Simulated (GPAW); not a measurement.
Two runs on KI (Fm-3m).

```xyz
2
Lattice="0.0000 3.5328 3.5328 3.5328 0.0000 3.5328 3.5328 3.5328 0.0000" Properties=species:S:1:pos:R:3 pbc="T T T"
K     0.0000    0.0000    0.0000
I     3.5328    3.5328    3.5328
```

The cell and positions come from the Crystallography Open Database and are kept as given unless a step says otherwise. Spin-orbit coupling is left out unless a run names it.

The first (GPAW, G0W0 on PBE, PAW, 4×4×4 mesh, 463 bands, screening to 175 eV, Godby-Needs plasmon pole) moved the gap on the mesh from 3.98 eV to 6.14 eV.

Q: What gap does the second give (GPAW, G0W0 with rALDA vertex on PBE, PAW, 4×4×4 mesh, 215 bands, screening to 105 eV, Godby-Needs plasmon pole)?

6.07 eV, that is −0.07 eV from the first. 

These stock PAW sets were not made for GW; the filled d or f shell of I lies in the frozen core, which bears on start and correction.

In the G0W0 with rALDA vertex run levels were corrected at 1 k point alone, so a gap called «on the mesh» is the least over those, and an edge elsewhere would be missed.

Wall times in the study that this comes from, which may hold more runs than are used here (GPAW, PBE, KI, 2 atoms, k-mesh 4×4×4, cutoff 450 eV), all on 4 MPI ranks of Arm Neoverse V1, shared host:

| run | bands | screening cutoff | frequencies | wall time |
| --- | --- | --- | --- | --- |
| states at fixed density | 473 | – | – | 21 s |
| GW | 463 | 175 eV | plasmon pole | 23 min |
| GW | 215 | 105 eV | plasmon pole | 3.7 min |

Each time is that of one step. Some steps read the files of earlier runs, which need not all be listed here.

[Paths, hosts, dates, memory and timing lines, banners, echoed tables and standing remarks are left out of the program output.]

[Logs are printed without paths, hosts, clocks, repeated set-up lines and the standing remarks that a program may print on its own settings, such as how far it seeks lower states.]

[Runs of the session that timed out or met a known fault of the program may be left out.]

[Hosts, paths, dates, database ids (printed as entryN), source tags and the programs' standing remarks are cut or masked in the printed files.]
